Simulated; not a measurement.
# YbP (Fm-3m): heat capacity C_V against temperature, fitted and tested on a withheld row

System: YbP (Fm-3m), 1 Yb and 1 P in the cell. Cell as run: a = 3.964, b = 3.964, c = 3.964 Å, angles 60.0, 60.0, 60.0°, 2 atoms. From the study “YbP (Fm-3m): from the cell to its phonons”.

Method: DFT PBEsol+U, scalar-relativistic, plane waves, PAW. Settings shared by all rows: cutoff 420 eV, 16×16×16 k-mesh, 4×4×4 q-mesh, Methfessel-Paxton occupations, smearing width 0.2 eV, U eff Yb: 6.0 eV, Hubbard terms Yb f U_eff 6 eV. The program's warnings: eigensolver not converged and filled band counts differ across k points. The phonon runs are without spin polarisation, although the cell has an odd electron count. Spin-orbit coupling is left out, which can matter for the heavy elements here. A phonon run warned that its eigensolver left some bands unconverged in a pass. These are harmonic frequencies at zero temperature: anharmonic shifts, linewidths and thermal expansion are left out.

Harmonic thermodynamic functions per atom, from the density of states. Interpolated from a 4×4×4 q mesh.

Computed values, one withheld:

```csv
temperature (K),heat capacity C_V (J/mol-atom/K)
0,0.00
50,8.91
100,16.90
200,?
300,23.69
400,24.22
500,24.48
600,24.62
700,24.70
800,24.76
900,24.80
1000,24.82
```

**Question.** Fit the rows given and predict the heat capacity C_V at temperature = 200 K.

**Law.** At high temperature the harmonic heat capacity approaches 3R as C_V = 3R (1 − Θ²/20T² + b/T⁴), a parabola in 1/T², with Θ the second-moment Debye temperature. Only rows above 0.85 × 3R are used. In symbols, C_V = c0 + c1 w + c2 w², w = 10⁴/T², with heat capacity C_V in J/mol-atom/K.

**Fit.** Least squares on 8 rows gives c0 = 24.9416, c1 = -11.7928 and c2 = 4.7092.

```csv
temperature (K),w,computed,fit,computed − fit
300,0.11111,23.69,23.689,0.001
400,0.0625,24.22,24.223,-0.003
500,0.04,24.48,24.477,0.003
600,0.027778,24.62,24.618,0.002
700,0.020408,24.70,24.703,-0.003
800,0.015625,24.76,24.758,0.002
900,0.012346,24.80,24.797,0.003
1000,0.01,24.82,24.824,-0.004
```

The intercept, 24.94, stands against 3R = 24.94 J/(mol K). From the linear term, Θ = √(−20 × 10⁴ c1 / c0) = 308 K.

**Prediction.** At temperature = 200 K, w = 0.25, so the law predicts 22.288 J/mol-atom/K. The computed value is 22.29 J/mol-atom/K, within one unit of its last digit of the prediction. The row lies beyond the fitted rows, so this is an extrapolation. The miss is of the size of the rounding of the printed values.

The run (DFPT phonons, PBEsol+U, YbP, 2 atoms, k-mesh 16×16×16, cutoff 420 eV, q-mesh 4×4×4) took 5.6 min on 8 threads of Intel Xeon 6975P-C (Granite Rapids), shared host.

[Logs are printed without paths, hosts, clocks, repeated set-up lines and the standing remarks that a program may print on its own settings, such as how far it seeks lower states.]

[Hosts, paths, dates, database ids (printed as entryN), source tags and the programs' standing remarks are cut or masked in the printed files.]
